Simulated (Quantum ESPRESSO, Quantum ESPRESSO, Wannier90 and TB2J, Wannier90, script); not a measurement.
# FeNi: do exchange couplings predict the energies of magnetic orders?

Aim: exchange couplings of FeNi from a Wannier model, and a test of them on the energies of other orders.

Main program and level: Quantum ESPRESSO, Wannier90 and TB2J; PBE, plane waves, collinear spins.

## (1) Starting point

It takes space group Cmmm (No. 65, orthorhombic). The conventional cell has a = 2.874 Å, b = 3.963 Å, c = 3.949 Å, α = 90.00°, β = 90.00°, γ = 90.00°. Nearest to Fe lie 4 Ni at 2.44 Å and 4 Fe at 2.45 Å. Nearest to Ni lie 4 Fe at 2.44 Å and 4 Ni at 2.45 Å. Farther neighbours are not listed.

Coordinates:

```cif
data_structure
_symmetry_space_group_name_H-M 'P 1'
_symmetry_Int_Tables_number 1
_cell_length_a 2.4476
_cell_length_b 2.4476
_cell_length_c 3.9493
_cell_angle_alpha 90.000
_cell_angle_beta 90.000
_cell_angle_gamma 108.094
_cell_volume 22.49
loop_
_atom_site_label
_atom_site_type_symbol
_atom_site_fract_x
_atom_site_fract_y
_atom_site_fract_z
_atom_site_occupancy
Fe1 Fe 0.00000 0.00000 0.00000 1
Ni2 Ni 0.50000 0.50000 0.50000 1
```

The cell is taken from the Materials Project. The cell comes from a database of computed structures and need not be a phase that has been made.

## (2) The magnetic state

Isotropic couplings come from the two spin channels of a collinear state, so this run has no spin–orbit coupling. It also sets the energy scale for the windows.

Starting order: parallel moments.

scf.in

```
&control
  calculation = 'scf', prefix = 'w', outdir = './tmp', pseudo_dir = './pseudo'
/
&system
  ibrav = 0, nat = 2, ntyp = 2
  ecutwfc = 66
  occupations = 'smearing', smearing = 'mp', degauss = 0.009996
  nbnd = 29
  nspin = 2
  starting_magnetization(1) = 0.262
  starting_magnetization(2) = 0.083
/
&electrons
  conv_thr = 1e-09, mixing_beta = 0.4, mixing_mode = 'plain', electron_maxstep = 100
/
CELL_PARAMETERS angstrom
 1.43701600 -1.98131200 0.00000000
 1.43701600 1.98131200 0.00000000
 0.00000000 0.00000000 3.94928800
ATOMIC_SPECIES
 Fe 1.0 Fe.upf
 Ni 1.0 Ni.upf
ATOMIC_POSITIONS crystal
 Fe 0.00000000 0.00000000 0.00000000
 Ni 0.50000000 0.50000000 0.50000000
K_POINTS automatic
 9 9 5 0 0 0
```

Run with:

```bash
$ OMP_NUM_THREADS=1 mpirun -n 4 pw.x -nk 4 -in scf.in > scf.out
```

The program printed:

```text
[excerpt: banner, timings and solver notes left out]
Program PWSCF v.7.5 starts
     bravais-lattice index     =            0
     lattice parameter (alat)  =       4.6252  a.u.
     unit-cell volume          =     151.7609 (a.u.)^3
     number of atoms/cell      =            2
     number of atomic types    =            2
     number of electrons       =        34.00
     number of Kohn-Sham states=           29
     kinetic-energy cutoff     =      66.0000  Ry
     charge density cutoff     =     264.0000  Ry
     scf convergence threshold =      1.0E-09
     mixing beta               =       0.4000
     number of iterations used =            8  plain     mixing
     Exchange-correlation= PBE
                           (   1   4   3   4   0   0   0)
     celldm(1)=   4.625242  celldm(2)=   0.000000  celldm(3)=   0.000000
     celldm(4)=   0.000000  celldm(5)=   0.000000  celldm(6)=   0.000000
     crystal axes: (cart. coord. in units of alat)
               a(1) = (   0.587119  -0.809501   0.000000 )
               a(2) = (   0.587119   0.809501   0.000000 )
               a(3) = (   0.000000   0.000000   1.613553 )
     reciprocal axes: (cart. coord. in units 2 pi/alat)
               b(1) = (  0.851616 -0.617665  0.000000 )
               b(2) = (  0.851616  0.617665 -0.000000 )
               b(3) = ( -0.000000  0.000000  0.619750 )
     PseudoPot. # 1 for Fe read from file:
     ./pseudo/Fe.upf
     Pseudo is Norm-conserving + core correction, Zval = 16.0
     Generated using ONCVPSP code by D. R. Hamann
     PseudoPot. # 2 for Ni read from file:
     ./pseudo/Ni.upf
     Pseudo is Norm-conserving + core correction, Zval = 18.0
     Generated using ONCVPSP code by D. R. Hamann
     atomic species   valence    mass     pseudopotential
     Fe               16.00     1.00000     Fe( 1.00)
     Ni               18.00     1.00000     Ni( 1.00)
     Starting magnetic structure
     atomic species   magnetization
     Fe              0.262
     Ni              0.083
      8 Sym. Ops., with inversion, found
   Cartesian axes
     site n.     atom                  positions (alat units)
         1        Fe     tau(   1) = (   0.0000000   0.0000000   0.0000000  )
         2        Ni     tau(   2) = (   0.5871188   0.0000000   0.8067764  )
     number of k points=    75  Methfessel-Paxton smearing, width (Ry)=  0.0100
[... cut ...]
     total energy              =    -586.07484681 Ry
     estimated scf accuracy    <       0.00000014 Ry
     total magnetization       =     3.26 Bohr mag/cell
     absolute magnetization    =     3.55 Bohr mag/cell
     iteration # 12     ecut=    66.00 Ry     beta= 0.40
     total energy              =    -586.07484682 Ry
     estimated scf accuracy    <          6.3E-09 Ry
     total magnetization       =     3.26 Bohr mag/cell
     absolute magnetization    =     3.55 Bohr mag/cell
     iteration # 13     ecut=    66.00 Ry     beta= 0.40
     total energy              =    -586.07484682 Ry
     estimated scf accuracy    <          1.1E-09 Ry
     total magnetization       =     3.26 Bohr mag/cell
     absolute magnetization    =     3.55 Bohr mag/cell
     iteration # 14     ecut=    66.00 Ry     beta= 0.40
     Magnetic moment per site  (integrated on atomic sphere of radius R)
     atom   1 (R=0.412)  charge= 14.3210  magn=  2.6847
     atom   2 (R=0.412)  charge= 16.6231  magn=  0.6691
     End of self-consistent calculation
     Number of k-points >= 100: set verbosity='high' to print the bands.
     the Fermi energy is    18.5868 ev
!    total energy              =    -586.07484682 Ry
     estimated scf accuracy    <          4.5E-11 Ry
     smearing contrib. (-TS)   =       0.00003724 Ry
     internal energy E=F+TS    =    -586.07488407 Ry
     The total energy is F=E-TS. E is the sum of the following terms:
     one-electron contribution =    -268.90025740 Ry
     hartree contribution      =     156.12339393 Ry
     xc contribution           =     -78.38219286 Ry
     ewald contribution        =    -394.91582774 Ry
     total magnetization       =     3.26 Bohr mag/cell
     absolute magnetization    =     3.55 Bohr mag/cell
     convergence has been achieved in  14 iterations
     XML data file, charge density, pseudopotentials, collected wavefunctions
     Called by init_run:
     Called by electrons:
     Called by c_bands:
     Called by *egterg:
     Called by h_psi:
                                        0.00s GPU  (    1598 calls)
     General routines
     Parallel routines
=------------------------------------------------------------------------------=
   JOB DONE.
=------------------------------------------------------------------------------=
=------------------------------------------------------------------------------=
   JOB DONE.
=------------------------------------------------------------------------------=
```

Run time: 21 s. Hardware: 4 MPI ranks of Arm Neoverse V2, shared host.

Read from the output:

| Quantity | Value |
| --- | --- |
| Fermi energy | 18.59 eV |
| magnetization | 3.26 μB |
| absolute magnetization | 3.55 μB |

Spin moment in the sphere by atom:

| atom | spin moment in the sphere (μB) |
| --- | --- |
| Fe1 | 2.68 |
| Ni2 | 0.67 |

The run ends ferromagnetic, in the typed pattern.

## (3) Non-self-consistent run

This interface needs every point of a uniform mesh, without symmetry, and many empty states for the outer window.

nscf.in

```
&control
  calculation = 'nscf', prefix = 'w', outdir = './tmp', pseudo_dir = './pseudo', verbosity = 'low'
/
&system
  ibrav = 0, nat = 2, ntyp = 2
  ecutwfc = 66
  occupations = 'smearing', smearing = 'mp', degauss = 0.009996
  nbnd = 46
  nspin = 2
  starting_magnetization(1) = 0.262
  starting_magnetization(2) = 0.083
  nosym = .true., noinv = .true.
/
&electrons
  conv_thr = 1e-09, mixing_beta = 0.4, mixing_mode = 'plain', electron_maxstep = 100, diago_full_acc = .true.
/
CELL_PARAMETERS angstrom
 1.43701600 -1.98131200 0.00000000
 1.43701600 1.98131200 0.00000000
 0.00000000 0.00000000 3.94928800
ATOMIC_SPECIES
 Fe 1.0 Fe.upf
 Ni 1.0 Ni.upf
ATOMIC_POSITIONS crystal
 Fe 0.00000000 0.00000000 0.00000000
 Ni 0.50000000 0.50000000 0.50000000
K_POINTS crystal
144
 0.0000000000 0.0000000000 0.0000000000 0.00694444
 0.0000000000 0.0000000000 0.2500000000 0.00694444
 0.0000000000 0.0000000000 0.5000000000 0.00694444
 ... (the rest of the uniform mesh)
```

Run with:

```bash
$ OMP_NUM_THREADS=1 mpirun -n 4 pw.x -nk 4 -in nscf.in > nscf.out
```

The program printed:

```text
[excerpt: banner, timings and solver notes left out]
[banner, memory and clock lines left out]
     bravais-lattice index     =            0
     lattice parameter (alat)  =       4.6252  a.u.
     unit-cell volume          =     151.7609 (a.u.)^3
     number of atoms/cell      =            2
     number of atomic types    =            2
     number of electrons       =        34.00
     number of Kohn-Sham states=           46
     kinetic-energy cutoff     =      66.0000  Ry
     charge density cutoff     =     264.0000  Ry
[...]
new r_m :   0.4116 (alat units)  1.9037 (a.u.) for type    2
     The potential is recalculated from file :
     ./tmp/w.save/charge-density
     Starting wfcs are   20 randomized atomic wfcs +   26 random wfcs
     Band Structure Calculation
     End of band structure calculation
     Number of k-points >= 100: set verbosity='high' to print the bands.
     the Fermi energy is    18.4987 ev
     (compare with:    18.5868 eV, computed in scf)
     XML data file, pseudopotentials, collected wavefunctions
                                        0.00s GPU  (    2186 calls)
                                        0.00s GPU  (    2186 calls)
```

It took 35 s on 4 MPI ranks.

## (4) The interface to Wannier90, spin up

Overlaps and projections are written for Wannier90; the same call with spin_component = 'down' serves the other channel.

pw2wan.in

```
&inputpp
  outdir = './tmp', prefix = 'w', seedname = 'w_up'
  write_mmn = .true., write_amn = .true., spin_component = 'up'
/
```

Run with:

```bash
$ OMP_NUM_THREADS=1 mpirun -n 4 pw2wannier90.x -in pw2wan.in > pw2wannier90_up.out
```

The program printed:

```text
[excerpt: banner, timings and solver notes left out]
[banner, memory and clock lines left out]
     Reading nscf_save data
     ./tmp/w.save/
     IMPORTANT: XC functional enforced from input :
     Exchange-correlation= PBE
                           (   1   4   3   4   0   0   0)
     Any further DFT definition will be discarded
     Please, verify this is what you really want
     Reading collected, re-writing distributed wavefunctions
      Spin CASE ( up )
  Wannier mode is: standalone
  -----------------
  *** Reading nnkp
  -----------------
[...]
[... cut ...]
    0.587119    0.000000    0.806776  2  4  1    1.000000
    0.587119    0.000000    0.806776  2  5  1    1.000000
  Reading data about k-point neighbours
  All neighbours are found
  Opening pp-files
  *** Compute  A projections
  Number of local k points =      288
  AMN calculated
  ---------------
  *** Compute  M
  ---------------
  Number of local k points =      288
  MMN calculated
  *** Orbital terms are not computed
  *** SHC terms are not computed
  ----------------
  *** Write bands
  ----------------
  *** Plot info is not printed
  *** Parity info is not printed
  ------------
  *** Stop pp
  ------------
     Internal routines:
     Internal routines:
```

Wall time 12 s (4 MPI ranks); 46 s of CPU time.

## (5) Wannier90, spin up

Wannier90 first disentangles the subspace, then fixes the gauge.

w_up.win

```
num_wann = 18
num_bands = 38
exclude_bands = 1-8
dis_win_max = 70.08
dis_froz_max = 21.59
dis_num_iter = 200
dis_conv_tol = 1e-7
dis_mix_ratio = 0.8
num_iter = 100
conv_tol = 1e-6
conv_window = 4
num_print_cycles = 50
guiding_centres = true
write_hr = true
write_xyz = true
begin projections
f=0.000000,0.000000,0.000000:s;p;d
f=0.500000,0.500000,0.500000:s;p;d
end projections
begin unit_cell_cart
ang
 1.43701600 -1.98131200 0.00000000
 1.43701600 1.98131200 0.00000000
 0.00000000 0.00000000 3.94928800
end unit_cell_cart
begin atoms_frac
Fe 0.00000000 0.00000000 0.00000000
Ni 0.50000000 0.50000000 0.50000000
end atoms_frac
mp_grid = 6 6 4
begin kpoints
 0.0000000000 0.0000000000 0.0000000000
 0.0000000000 0.0000000000 0.2500000000
 0.0000000000 0.0000000000 0.5000000000
 ... (the rest of the uniform mesh)
end kpoints
```

Run with:

```bash
$ OMP_NUM_THREADS=1 mpirun -n 4 wannier90.x w_up > wannier90_up.out
```

The program printed:

```text
[excerpt: banners, tables of k-points and intermediate centres left out]
                                    SYSTEM
                                    ------
                              Lattice Vectors (Ang)
                    a_1     1.437016  -1.981312   0.000000
                    a_2     1.437016   1.981312   0.000000
                    a_3     0.000000   0.000000   3.949288
                   Unit Cell Volume:      22.48864  (Ang^3)
                        Reciprocal-Space Vectors (Ang^-1)
                    b_1     2.186192  -1.585612   0.000000
[...]
 All done: wannier90 exiting
```

Numbers from this step:

| Item | Value |
| --- | --- |
| gauge-invariant spread | 9.399 Å² |
| diagonal spread | 0.01374 Å² |
| off-diagonal spread | 3.915 Å² |
| total spread | 13.33 Å² |

Interpolated by postw90 (geninterp) along a path through the zone, the model misses the run's bands near the Fermi energy by 14 meV r.m.s. (69 meV at most).

## (6) Wannier90, spin down

w_dn.win is the same file as w_up.win; the overlaps are those of the other spin channel.

Run with:

```bash
$ OMP_NUM_THREADS=1 mpirun -n 4 wannier90.x w_dn > wannier90_dn.out
```

The program printed:

```text
[excerpt: banners, tables of k-points and intermediate centres left out]
                                    SYSTEM
                                    ------
                              Lattice Vectors (Ang)
                    a_1     1.437016  -1.981312   0.000000
                    a_2     1.437016   1.981312   0.000000
                    a_3     0.000000   0.000000   3.949288
                   Unit Cell Volume:      22.48864  (Ang^3)
                        Reciprocal-Space Vectors (Ang^-1)
                    b_1     2.186192  -1.585612   0.000000
[...]
 All done: wannier90 exiting
```

Read from the output:

```
gauge-invariant spread : 9.621 Å²
diagonal spread        : 0.003626 Å²
off-diagonal spread    : 5.071 Å²
total spread           : 14.70 Å²
```

Interpolated by postw90 (geninterp) along a path through the zone, the model misses the run's bands near the Fermi energy by 9.5 meV r.m.s. (38 meV at most).

(Part 1 of 2 ends here.)

[Logs and program files are shortened in this print: banners, set-up blocks, solver, clock and traceback lines can be left out without a mark of their own.]

[Logs are printed without paths, hosts, clocks, repeated set-up lines and the standing remarks that a program may print on its own settings, such as how far it seeks lower states.]

[Hosts, paths, dates, database ids (printed as entryN), source tags and the programs' standing remarks are cut or masked in the printed files.]

[Where a cell is said to come from a database of computed structures, the database is the Materials Project.]

[Lattice constants of own cells that a recipe calls measured were typed without a cited source.]
